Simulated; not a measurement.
## V_Na (+1) in a 56-atom cell of Na2MoO4 (Fd-3m)

How does the lattice of Na2MoO4 (Fd-3m) respond to V_Na at charge +1, and which states lie at the filling edge? The model is a cell of 56 host atoms with 1 Na taken out.

Method: plane-wave PAW DFT, PBEsol; relaxation and single points of a defect supercell at fixed charge in a uniform background.

## 1. The starting structure

The cell holds 55 atoms: 15 Na, 8 Mo and 32 O. Cell: a = 9.086 Å, b = 9.086 Å, c = 9.086 Å, α = 90.0°, β = 90.0°, γ = 90.0°. It derives from Na2MoO4 (space group Fd-3m). Nearest the centre at fractional (0.375, 0.625, 0.875): O24 at 2.39 Å, O33 at 2.39 Å, O43 at 2.39 Å, O53 at 2.39 Å, O49 at 2.39 Å, O29 at 2.39 Å, Na7 at 3.21 Å, Na4 at 3.21 Å. The cell carries charge +1.

The host's dielectric constants go in as inputs: 2.94 for the electrons alone, 6.43 with the ions, from a response run on this crystal (DFPT, PBEsol) at that run's own cell.

The cell's shortest repeat is 9.1 Å.

Spin is on, and the cell's moment is fixed at 2 μB.

## 2. Relaxation, PBEsol

Random displacements of about 0.05 Å break the site symmetry at the start, so that the relaxation can reach a distorted minimum if there is one. Forces are taken at one point at (¼, ¼, ¼). The cell holds 1 electron fewer than the neutral one, with a uniform background that keeps it neutral on the whole. The moment is locked at 2 μB to get this spin state; other moments, where tried, are runs of their own.

The input, qp1_M2.relax/input.yaml:

```yaml
crystal:
  lattice:
    - [9.08573038, 0.0, 0.0]
    - [0.0, 9.08573038, 0.0]
    - [0.0, 0.0, 9.08573038]
  atoms:
    - { symbol: Na, position: [0.125, 0.125, 0.125] }
    - { symbol: Na, position: [0.125, 0.625, 0.625] }
    - { symbol: Na, position: [0.625, 0.125, 0.625] }
    - { symbol: Na, position: [0.625, 0.625, 0.125] }
    - { symbol: Na, position: [0.125, 0.375, 0.375] }
    - { symbol: Na, position: [0.125, 0.875, 0.875] }
    - { symbol: Na, position: [0.625, 0.375, 0.875] }
    - { symbol: Na, position: [0.625, 0.875, 0.375] }
    - { symbol: Na, position: [0.375, 0.375, 0.125] }
    - { symbol: Na, position: [0.375, 0.875, 0.625] }
    - { symbol: Na, position: [0.875, 0.375, 0.625] }
    - { symbol: Na, position: [0.875, 0.875, 0.125] }
    - { symbol: Na, position: [0.375, 0.125, 0.375] }
    - { symbol: Na, position: [0.375, 0.625, 0.875] }
    - { symbol: Na, position: [0.875, 0.125, 0.875] }
    - { symbol: Na, position: [0.875, 0.625, 0.375] }
    - { symbol: Mo, position: [0.0, 0.0, 0.5] }
    - { symbol: Mo, position: [0.0, 0.5, 0.0] }
    - { symbol: Mo, position: [0.5, 0.0, 0.0] }
    - { symbol: Mo, position: [0.5, 0.5, 0.5] }
    - { symbol: Mo, position: [0.25, 0.25, 0.75] }
    - { symbol: Mo, position: [0.25, 0.75, 0.25] }
    - { symbol: Mo, position: [0.75, 0.25, 0.25] }
    - { symbol: Mo, position: [0.75, 0.75, 0.75] }
    - { symbol: O, position: [0.36275759, 0.36275759, 0.86275759] }
    - { symbol: O, position: [0.36275759, 0.86275759, 0.36275759] }
    - { symbol: O, position: [0.86275759, 0.36275759, 0.36275759] }
    - { symbol: O, position: [0.86275759, 0.86275759, 0.86275759] }
    - { symbol: O, position: [0.38724241, 0.11275759, 0.11275759] }
    - { symbol: O, position: [0.38724241, 0.61275759, 0.61275759] }
    - { symbol: O, position: [0.88724241, 0.11275759, 0.61275759] }
    - { symbol: O, position: [0.88724241, 0.61275759, 0.11275759] }
    - { symbol: O, position: [0.11275759, 0.11275759, 0.38724241] }
    - { symbol: O, position: [0.11275759, 0.61275759, 0.88724241] }
    - { symbol: O, position: [0.61275759, 0.11275759, 0.88724241] }
    - { symbol: O, position: [0.61275759, 0.61275759, 0.38724241] }
    - { symbol: O, position: [0.11275759, 0.38724241, 0.11275759] }
    - { symbol: O, position: [0.11275759, 0.88724241, 0.61275759] }
    - { symbol: O, position: [0.61275759, 0.38724241, 0.61275759] }
    - { symbol: O, position: [0.61275759, 0.88724241, 0.11275759] }
    - { symbol: O, position: [0.13724241, 0.13724241, 0.86275759] }
    - { symbol: O, position: [0.13724241, 0.63724241, 0.36275759] }
    - { symbol: O, position: [0.63724241, 0.13724241, 0.36275759] }
    - { symbol: O, position: [0.63724241, 0.63724241, 0.86275759] }
    - { symbol: O, position: [0.13724241, 0.36275759, 0.63724241] }
    - { symbol: O, position: [0.13724241, 0.86275759, 0.13724241] }
    - { symbol: O, position: [0.63724241, 0.36275759, 0.13724241] }
    - { symbol: O, position: [0.63724241, 0.86275759, 0.63724241] }
    - { symbol: O, position: [0.38724241, 0.38724241, 0.38724241] }
    - { symbol: O, position: [0.38724241, 0.88724241, 0.88724241] }
    - { symbol: O, position: [0.88724241, 0.38724241, 0.88724241] }
    - { symbol: O, position: [0.88724241, 0.88724241, 0.38724241] }
    - { symbol: O, position: [0.36275759, 0.13724241, 0.63724241] }
    - { symbol: O, position: [0.36275759, 0.63724241, 0.13724241] }
    - { symbol: O, position: [0.86275759, 0.13724241, 0.13724241] }
    - { symbol: O, position: [0.86275759, 0.63724241, 0.63724241] }
  supercell: [1, 1, 1]
  defects: [{ vacancy: 13 }]
total_charge: 1
basis:
  ecutwfc: 420
  xc_grid: 2
hamiltonian:
  xc: pbesol
kpoints:
  mp_grid: { grid: [1, 1, 1], shift: [0.25, 0.25, 0.25] }
magnetization:
  spin_polarized: true
  initial_magnetization: 2
  spin_locking: { lock_magnetization: hard }
scf:
  occupations: { method: fixed }
  max_iter: 100
output:
  forces: true
  charged_corrections: { epsilon: 2.94, static_epsilon: 6.43 }
relax:
  f_tol: 0.02
  max_steps: 80
  random_displacement: { amplitude: 0.05, seed: 5387 }
checkpoint:
  write: "../qp1_M2.relax.run"
  compress: false
  write_wavefunctions: true
  write_every: 100000
```

The run is started by

```bash
$ dft run input.yaml --threads 4 --pin off --max-ram 7536MiB --backend cpu --events-out ev --progress --plain --runs-dir out
```

Numbers of over 12 decimals in the logs are rounded to 6 here.

What it wrote:

```text
[... repeated set-up lines and file paths are left out, and long positions are rounded to six places ...]
Engine: dft, aarch64-unknown-linux-gnu
Pseudopotentials: kind: paw
Pseudopotential: Na, paw, valence charge 9, recommended cutoff 420 eV (normal), Na.paw
Pseudopotential: Mo, paw, valence charge 14, recommended cutoff 420 eV (normal), Mo.paw
Pseudopotential: O, paw, valence charge 6, recommended cutoff 420 eV (normal), O.paw
Functional definition: PBEsol
  exchange = pbesol_x
  correlation = pbesol_c
Crystal: 55 atoms, lattice volume = 750.032 Å³
Basis set: ecut = 420 eV, 14771 PW (Γ), exchange–correlation on 128×128×128 points (8 copies of the dense FFT grid, shifted against one another)
Bands: 275, of which v1, the nominal top of the filled ones, is band 219 counted from 1 (218 counted from 0)
Symmetry: 1 space group operations
k-points: 1
Non-local potential: Na, projectors of the file, l = 0: 3, l = 1: 2, l = 2: 1
Non-local potential: Mo, projectors of the file, l = 0: 3, l = 1: 2, l = 2: 2, l = 3: 1
Non-local potential: O, projectors of the file, l = 0: 2, l = 1: 2, l = 2: 1
PAW form: soft (Blöchl's): semilocal exchange-correlation on the pseudo side does not see the compensation charge
PAW frozen core: Na, regenerated for the run's functional, and the local potential with it (the file was generated under x = pbe(κ = 0.804, μ = 0.219515), c = pbe(β = 0.066725))
PAW frozen core: Mo, regenerated for the run's functional, and the local potential with it (the file was generated under x = pbe(κ = 0.804, μ = 0.219515), c = pbe(β = 0.066725))
PAW frozen core: O, regenerated for the run's functional, and the local potential with it (the file was generated under x = pbe(κ = 0.804, μ = 0.219515), c = pbe(β = 0.066725))
PAW one-centre angular grid: Na, 110 points (default); XC on 64 Gauss nodes
PAW one-centre angular grid: Mo, 590 points (default); XC on 64 Gauss nodes
PAW one-centre angular grid: O, 110 points (default); XC on 64 Gauss nodes
Initial density: superposition of atomic densities (chi_scale 0.1, normalization cell, long waves kept (reshape's long-wave potential 0.38 eV rms))
Starting moments: Σ|m| = 2 μB on 55 of 55 sites
Initial wavefunctions: pseudopotential atomic-orbital guess
Functional: x = pbesol(κ = 0.804, μ = 0.123457), c = pbesol(β = 0.046)
SCF iter   1: F=—  HF=-79344.609283 eV  |F-HF|=—  |Δ(HF+E_count)|=         —  Δρ=6.27e-2 (↑5.65e-2 ↓6.27e-2)  dr2=1.82e2  dr2_m=9.89e-1  M=2.000 μB ∫|m|=2.120 μB  β_m=0.30  ethr=3.10e-3  ⟨swp⟩=5.0  Hψ=1498  notcnv=0  defer=102
preconditioner: auto → Resta (q_TF=auto, 2.494 Å⁻¹)  ε∞=3.9  [insulator: Δε(μ)=0.111 eV  Ē_g=12.599 eV  n_scr=202 (ndim 8)  ℏωp=21.6 eV  f_vac=0.009  ε∞_Penn≈3.9]
spin=Collinear: Resta preconditioning applied to the charge; magnetization (m = ρ↑ − ρ↓) channel mixes plain (no charge-response kernel on spin).
SCF iter   2: F=—  HF=-79310.489973 eV  |F-HF|=—  |Δ(HF+E_count)|=    3.41e1  Δρ=3.71e-2 (↑2.94e-2 ↓3.71e-2)  dr2=4.59e1  dr2_m=5.58e-1  M=2.000 μB ∫|m|=2.192 μB  β_m=0.38  ethr=3.10e-3  ⟨swp⟩=2.5  Hψ=962  notcnv=0  defer=102
SCF iter   3: F=—  HF=-79302.503411 eV  |F-HF|=—  |Δ(HF+E_count)|=    7.99e0  Δρ=3.93e-2 (↑1.90e-2 ↓3.93e-2)  dr2=3.26e1  dr2_m=1.28e0  M=2.000 μB ∫|m|=2.303 μB  β_m=0.36  ethr=3.10e-3  ⟨swp⟩=3.0  Hψ=873  notcnv=0  defer=108
SCF iter   4: F=—  HF=-79299.306247 eV  |F-HF|=—  |Δ(HF+E_count)|=    3.20e0  Δρ=2.90e-2 (↑1.15e-2 ↓2.90e-2)  dr2=1.54e1  dr2_m=1.00e0  M=2.000 μB ∫|m|=2.327 μB  β_m=0.39  ethr=3.10e-3  ⟨swp⟩=2.0  Hψ=850  notcnv=0  defer=108
SCF iter   5: F=—  HF=-79298.449908 eV  |F-HF|=—  |Δ(HF+E_count)|=   8.56e-1  Δρ=2.42e-2 (↑1.01e-2 ↓2.42e-2)  dr2=1.08e1  dr2_m=6.70e-1  M=2.000 μB ∫|m|=2.357 μB  β_m=0.36  ethr=3.10e-3  ⟨swp⟩=2.0  Hψ=781  notcnv=0  defer=106
SCF iter   6: F=—  HF=-79297.689727 eV  |F-HF|=—  |Δ(HF+E_count)|=   7.60e-1  Δρ=2.42e-2 (↑7.51e-3 ↓2.42e-2)  dr2=9.33e0  dr2_m=7.50e-1  M=2.000 μB ∫|m|=2.417 μB  β_m=0.31  ethr=2.47e-3  ⟨swp⟩=2.0  Hψ=702  notcnv=0  defer=107
SCF iter   7: F=—  HF=-79297.207313 eV  |F-HF|=—  |Δ(HF+E_count)|=   4.82e-1  Δρ=1.80e-2 (↑5.09e-3 ↓1.80e-2)  dr2=3.89e0  dr2_m=4.87e-1  M=2.000 μB ∫|m|=2.421 μB  β_m=0.32  ethr=2.13e-3  ⟨swp⟩=2.0  Hψ=596  notcnv=0  defer=103
SCF iter   8: F=—  HF=-79297.026048 eV  |F-HF|=—  |Δ(HF+E_count)|=   1.81e-1  Δρ=1.26e-2 (↑4.22e-3 ↓1.26e-2)  dr2=2.33e0  dr2_m=2.43e-1  M=2.000 μB ∫|m|=2.392 μB  β_m=0.33  ethr=8.87e-4  ⟨swp⟩=2.0  Hψ=463  notcnv=0  defer=107
SCF iter   9: F=—  HF=-79296.984085 eV  |F-HF|=—  |Δ(HF+E_count)|=   4.20e-2  Δρ=9.98e-3 (↑3.15e-3 ↓9.98e-3)  dr2=1.47e0  dr2_m=1.31e-1  M=2.000 μB ∫|m|=2.397 μB  β_m=0.30  ethr=5.32e-4  ⟨swp⟩=2.5  Hψ=930  notcnv=0  defer=105
SCF iter  10: F=—  HF=-79296.915740 eV  |F-HF|=—  |Δ(HF+E_count)|=   6.83e-2  Δρ=7.79e-3 (↑1.82e-3 ↓7.79e-3)  dr2=6.84e-1  dr2_m=1.01e-1  M=2.000 μB ∫|m|=2.412 μB  β_m=0.30  ethr=3.36e-4  ⟨swp⟩=1.5  Hψ=465  notcnv=0  defer=108
SCF iter  11: F=—  HF=-79296.914664 eV  |F-HF|=—  |Δ(HF+E_count)|=   1.08e-3  Δρ=6.48e-3 (↑1.65e-3 ↓6.48e-3)  dr2=5.01e-1  dr2_m=6.84e-2  M=2.000 μB ∫|m|=2.416 μB  β_m=0.26  ethr=1.56e-4  ⟨swp⟩=2.0  Hψ=483  notcnv=0  defer=108
SCF iter  12: F=—  HF=-79296.906434 eV  |F-HF|=—  |Δ(HF+E_count)|=   8.23e-3  Δρ=3.54e-3 (↑1.29e-3 ↓3.54e-3)  dr2=1.75e-1  dr2_m=1.69e-2  M=2.000 μB ∫|m|=2.412 μB  β_m=0.23  ethr=1.14e-4  ⟨swp⟩=2.0  Hψ=529  notcnv=0  defer=107
SCF iter  13: F=—  HF=-79296.904030 eV  |F-HF|=—  |Δ(HF+E_count)|=   2.40e-3  Δρ=2.69e-3 (↑8.93e-4 ↓2.69e-3)  dr2=7.46e-2  dr2_m=1.34e-2  M=2.000 μB ∫|m|=2.420 μB  β_m=0.23  ethr=3.99e-5  ⟨swp⟩=2.0  Hψ=458  notcnv=0  defer=108
SCF iter  14: F=—  HF=-79296.904713 eV  |F-HF|=—  |Δ(HF+E_count)|=   6.83e-4  Δρ=1.35e-3 (↑6.30e-4 ↓1.35e-3)  dr2=1.97e-2  dr2_m=3.83e-3  M=2.000 μB ∫|m|=2.422 μB  β_m=0.24  ethr=1.70e-5  ⟨swp⟩=1.5  Hψ=456  notcnv=0  defer=107
SCF iter  15: F=—  HF=-79296.907244 eV  |F-HF|=—  |Δ(HF+E_count)|=   2.53e-3  Δρ=1.10e-3 (↑4.29e-4 ↓1.10e-3)  dr2=1.54e-2  dr2_m=2.09e-3  M=2.000 μB ∫|m|=2.428 μB  β_m=0.23  ethr=4.50e-6  ⟨swp⟩=2.0  Hψ=467  notcnv=0  defer=108
SCF iter  16: F=—  HF=-79296.907623 eV  |F-HF|=—  |Δ(HF+E_count)|=   3.79e-4  Δρ=1.04e-3 (↑3.11e-4 ↓1.04e-3)  dr2=1.46e-2  dr2_m=1.94e-3  M=2.000 μB ∫|m|=2.427 μB  β_m=0.18  ethr=3.52e-6  ⟨swp⟩=2.0  Hψ=473  notcnv=0  defer=102
SCF iter  17: F=—  HF=-79296.907861 eV  |F-HF|=—  |Δ(HF+E_count)|=   2.38e-4  Δρ=3.40e-4 (↑2.14e-4 ↓3.40e-4)  dr2=1.01e-3  dr2_m=2.70e-4  M=2.000 μB ∫|m|=2.432 μB  β_m=0.25  ethr=3.34e-6  ⟨swp⟩=1.0  Hψ=454  notcnv=0  defer=99
[...]
SCF iter   8: F=—  HF=-79298.491808 eV  |F-HF|=—  |Δ(HF+E_count)|=   1.32e-7  Δρ=1.28e-5 (↑9.14e-6 ↓1.28e-5)  dr2=1.93e-6  dr2_m=3.51e-7  M=2.000 μB ∫|m|=2.435 μB  β_m=0.26  ethr=1.42e-9  ⟨swp⟩=1.0  Hψ=461  notcnv=0  defer=89
SCF iter   9: F=—  HF=-79298.491808 eV  |F-HF|=—  |Δ(HF+E_count)|=   1.95e-7  Δρ=1.15e-5 (↑5.81e-6 ↓1.15e-5)  dr2=1.41e-6  dr2_m=2.42e-7  M=2.000 μB ∫|m|=2.435 μB  β_m=0.28  ethr=4.40e-10  ⟨swp⟩=2.0  Hψ=549  notcnv=0  defer=89
SCF iter  10: F=—  HF=-79298.491808 eV  |F-HF|=—  |Δ(HF+E_count)|=   1.14e-7  Δρ=6.99e-6 (↑3.45e-6 ↓6.99e-6)  dr2=5.28e-7  dr2_m=8.64e-8  M=2.000 μB ∫|m|=2.435 μB  β_m=0.29  ethr=3.21e-10  ⟨swp⟩=1.0  Hψ=461  notcnv=0  defer=89
SCF iter  11: F=—  HF=-79298.491809 eV  |F-HF|=—  |Δ(HF+E_count)|=   7.52e-8  Δρ=6.56e-6 (↑2.05e-6 ↓6.56e-6)  dr2=4.98e-7  dr2_m=6.51e-8  M=2.000 μB ∫|m|=2.435 μB  β_m=0.25  ethr=1.21e-10  ⟨swp⟩=2.0  Hψ=560  notcnv=0  defer=89
SCF iter  12: F=—  HF=-79298.491809 eV  |F-HF|=—  |Δ(HF+E_count)|=   2.24e-9  Δρ=3.11e-6 (↑1.19e-6 ↓3.11e-6)  dr2=1.01e-7  dr2_m=1.94e-8  M=2.000 μB ∫|m|=2.435 μB  β_m=0.26  ethr=1.14e-10  ⟨swp⟩=1.0  Hψ=461  notcnv=0  defer=89
SCF iter  13: F=—  HF=-79298.491809 eV  |F-HF|=—  |Δ(HF+E_count)|=   1.48e-8  Δρ=3.67e-6 (↑8.98e-7 ↓3.67e-6)  dr2=1.64e-7  dr2_m=1.84e-8  M=2.000 μB ∫|m|=2.435 μB  β_m=0.21  ethr=2.28e-11  ⟨swp⟩=2.5  Hψ=1006  notcnv=0
iter 14 did not close the SCF: its close was put off for a magnetic moment that had not settled (scf_convergence_deferred on its scf_iter line)
SCF iter  14: F=-79298.491809 eV  HF=-79298.491809 eV  |F-HF|=3.06e-10  |Δ(HF+E_count)|=   5.63e-9  Δρ=9.23e-7 (↑6.84e-7 ↓9.23e-7)  dr2=9.33e-9  dr2_m=1.87e-9  M=2.000 μB ∫|m|=2.435 μB  β_m=0.27  ethr=2.28e-11  ⟨swp⟩=1.0  Hψ=1019  notcnv=0
iter 15 did not close the SCF: its close was put off for a magnetic moment that had not settled (scf_convergence_deferred on its scf_iter line)
SCF iter  15: F=-79298.491809 eV  HF=-79298.491809 eV  |F-HF|=3.84e-9  |Δ(HF+E_count)|=   2.36e-9  Δρ=8.43e-7 (↑4.76e-7 ↓8.43e-7)  dr2=9.17e-9  dr2_m=1.25e-9  M=2.000 μB ∫|m|=2.435 μB  β_m=0.29  ethr=2.13e-12  ⟨swp⟩=1.0  Hψ=1151  notcnv=0
iter 16 did not close the SCF: its close was put off for a magnetic moment that had not settled (scf_convergence_deferred on its scf_iter line)
SCF iter  16: F=-79298.491809 eV  HF=-79298.491809 eV  |F-HF|=1.83e-8  |Δ(HF+E_count)|=   1.83e-9  Δρ=1.35e-6 (↑2.97e-7 ↓1.35e-6)  dr2=2.26e-8  dr2_m=2.78e-9  M=2.000 μB ∫|m|=2.435 μB  β_m=0.22  ethr=2.09e-12  ⟨swp⟩=1.0  Hψ=1106  notcnv=0  recentre
SCF iter  17: F=-79298.491809 eV  HF=-79298.491809 eV  |F-HF|=3.64e-10  |Δ(HF+E_count)|=  2.33e-10  Δρ=2.75e-7 (↑1.69e-7 ↓2.75e-7)  dr2=1.09e-9  dr2_m=1.41e-10  M=2.000 μB ∫|m|=2.435 μB  ethr=2.09e-12  ⟨swp⟩=1.0  Hψ=1019  notcnv=0
SCF 7 converged in 17 iterations: F = -79298.491809 eV  dr2 = 1.09e-9
relax step   7: F+E_penalty+E_count = -79298.49180855 eV  Δ(F+E_penalty+E_count) = -1.910e-4 eV  max|allowed force component| = 3.564e-3 eV/Å  Δτ_max = 0.0029 Å  (17 SCF iters, accepted)
NSCF: frozen V_eff on 1 k-points
the band table was solved once a step of the walk had ended and its energy, with any forces and stress, was formed, with the checks that follow a solve (2202 applications of the Hamiltonian). They found nothing against the state; [...]
SCF converged after 17 iterations
Stability checked in part: among states of this total moment the steps that led to this state did not find it unstable. No probe was made; neither looks for a lower state of another moment (fixed_total_moment; see scf.lower_state_search)
Magnetization: 2.0000 μB (220.0000 up, 218.0000 down)
Absolute magnetization: 2.4373 μB (∫|ρ↑−ρ↓|, with the PAW one-centre terms)
Spin contamination: 0.0052 ħ² per cell (⟨S²⟩ above its minimum at these occupations)
Per-site moments (μB) at R_I (Å): [(-0.000141486, 0.980693), (-0.000143468, 0.965211), (-0.000140976, 0.980695), [... 52 left out ...]
Free energy (F): -79298.491809 eV
Harris-Foulkes:  -79298.491809 eV  (|F-HF|=3.64e-10)
Internal energy: -79298.491809 eV  (E = F + TS)
E sigma→0 (E₀):  -79298.491809 eV
Fermi energy:    3.853450 (↑ 3.777746, ↓ 3.853450) eV
--- Per-component energies (eV) ---
  E_band       = -5486.888853
  E_kinetic    = 10879.646545
  E_local      = -41703.361256  (includes V_loc(G=0)·N_el)
  E_nonlocal   = 4426.415716
  E_hartree    = 14652.000650
  E_xc         = -4339.100550
  E_vxc        = -5525.778334  (∫ρ·V_xc dr)
  E_paw        = -33811.176097  (= ΣΔE_a)
  E_vpaw       = -2867.892675  (= ΣTr[D̂ρ^β])
  E_aug_tail   = 0.079738  (compensation charges beyond the density's cutoff)
  E_ewald      = -29406.620568
  E_core_change = 3.624014  (= ΣΔE_core)
  E_smearing   = -0.000000  (= −TS)
  E_closure    = -0.000000  (closes the sum)
  E_deformation_potential = 13.655830  (in the stress; not in F)
  Σ components = -79298.491809   (vs F -79298.491809, Δ=0.00e0)
--- Forces (eV/Å), atoms counted from 1 ---
  atom   1  Na     0.00016762    -0.00019642    -0.00018029
  atom   2  Na     0.00031817    -0.00007328    -0.00040038
  [... 1 atom left out ...]
  atom   4  Na    -0.00036688     0.00016346    -0.00019688
  [... 4 atoms left out ...]
  atom   9  Na     0.00049499     0.00016271     0.00000167
  atom  10  Na    -0.00002854    -0.00007012    -0.00004182
  [... 13 atoms left out ...]
  atom  24  O     -0.00040107     0.00013203     0.00016879
  [... 4 atoms left out ...]
  atom  29  O      0.00069753     0.00035620     0.00021637
  [... 3 atoms left out ...]
  atom  33  O     -0.00001847    -0.00062672     0.00044540
  [... 9 atoms left out ...]
  atom  43  O     -0.00094173    -0.00154189     0.00022069
  [... 5 atoms left out ...]
  atom  49  O      0.00056546     0.00033128     0.00055464
  [... 3 atoms left out ...]
  atom  53  O      0.00065990    -0.00123379    -0.00136450
  [... 2 atoms left out ...]
  max |Σ_I F_I| component: 2.84e-5 eV/Å
--- Charged-cell corrections in eV (Makov–Payne, q = +1.000 e, ε = 6.430) ---
  F (periodic)     = -79298.491809  (uncorrected; the corrections below are reported, never added to it)
  E_corr1          = +0.349668  (monopole, q²α_M/2εL)
  F Makov-Payne    = -79298.142141  (F + E_corr1; no measured alignment; for a localised charge, not one spread in a band: unchecked)
  no potential alignment in this run, which stands beside a crystal: run the host's input off dft write-host-input, and read the two finished runs by dft place-levels (neither reads a slab, a wire or a sheet, whose cell leaves a vacuum)
--- Band table (eV) ---
  k-point 0 ↑: bands = ["-56.3032", "-56.3028", "-56.2914", "-56.2913", [... 267 left out ...] "13.9482", "14.0956", "14.1371", "14.2105"]
  k-point 0 ↓: bands = ["-56.3171", "-56.3167", "-56.3080", "-56.3080", [... 267 left out ...] "13.9604", "14.1109", "14.1605", "14.2313"]
--- Relaxed structure (7 steps of the walk, 7 accepted, 0 SCFs on fresh bases) ---
  F+E_penalty+E_count = -79298.49180855 eV   max|allowed force component| = 3.564e-3 eV/Å
  atoms:
    - { symbol: Na, position: [0.125873, 0.125255, 0.124654] }
    - { symbol: Na, position: [0.136723, 0.619569, 0.636295] }
    [... 1 atom left out ...]
    - { symbol: Na, position: [0.614263, 0.630949, 0.113815] }
    [... 4 atoms left out ...]
    - { symbol: Na, position: [0.369963, 0.385109, 0.115208] }
    - { symbol: Na, position: [0.381008, 0.865399, 0.634824] }
    [... 13 atoms left out ...]
    - { symbol: O, position: [0.361589, 0.349571, 0.861042] }
    [... 4 atoms left out ...]
    - { symbol: O, position: [0.391794, 0.611337, 0.601565] }
    [... 3 atoms left out ...]
    - { symbol: O, position: [0.102084, 0.611390, 0.891360] }
    [... 9 atoms left out ...]
    - { symbol: O, position: [0.648912, 0.639210, 0.858760] }
    [... 5 atoms left out ...]
    - { symbol: O, position: [0.389457, 0.900962, 0.888994] }
    [... 3 atoms left out ...]
    - { symbol: O, position: [0.359190, 0.639154, 0.148476] }
    [... 2 atoms left out ...]
```

Run time: 4.1 min. Hardware: 4 threads of Arm Neoverse V1, shared host; peak memory 2.4 GiB; 16 min of CPU time.

The steps of the relaxation:

```csv
step,energy less that of the first step (eV),largest force component (eV/Å)
1,0.0000,4.8193
2,-1.3329,1.5567
3,-1.5679,0.2735
4,-1.5732,0.1414
5,-1.5813,0.0657
6,-1.5816,0.0371
7,-1.5818,0.0036
```

The atoms that moved most (Å, from the sites as typed, ahead of the random displacement, the mean shift of all atoms taken out):

```
atom      dx      dy      dz  length
 Na2   0.102  -0.052   0.102   0.153
 Na4  -0.102   0.052  -0.102   0.153
 Na9  -0.050   0.090  -0.089   0.136
 Na7  -0.089   0.090  -0.050   0.136
Na10   0.050  -0.090   0.089   0.136
 Na6   0.089  -0.089   0.050   0.136
 O49   0.016   0.122   0.016   0.124
 O24  -0.015  -0.122  -0.016   0.124
```

The largest force component ends at 0.0036 eV/Å, within the tolerance of 0.02 eV/Å. The energy fell by 1.58 eV, counted from the randomly displaced start.

Neighbours of the ideal centre at the end:

| atom | distance (Å) |
| --- | --- |
| O33 | 2.487 |
| O29 | 2.492 |
| O53 | 2.492 |
| O43 | 2.496 |
| O24 | 2.509 |
| O49 | 2.514 |
| Na2 | 3.065 |
| Na4 | 3.072 |
| Na9 | 3.085 |
| Na6 | 3.085 |
| Na7 | 3.088 |
| Na10 | 3.088 |

(Continued in part 2 of 2.)

[Logs are printed without paths, hosts, clocks, repeated set-up lines and the standing remarks that a program may print on its own settings, such as how far it seeks lower states.]

[Hosts, paths, dates, database ids (printed as entryN), source tags and the programs' standing remarks are cut or masked in the printed files.]

[A defect's name tells the site on which it was built; relaxed atoms can leave that site.]

[For some hosts the program warned that the k-mesh of the response run may be too coarse for force constants and the static dielectric constant; such warnings are not shown here.]
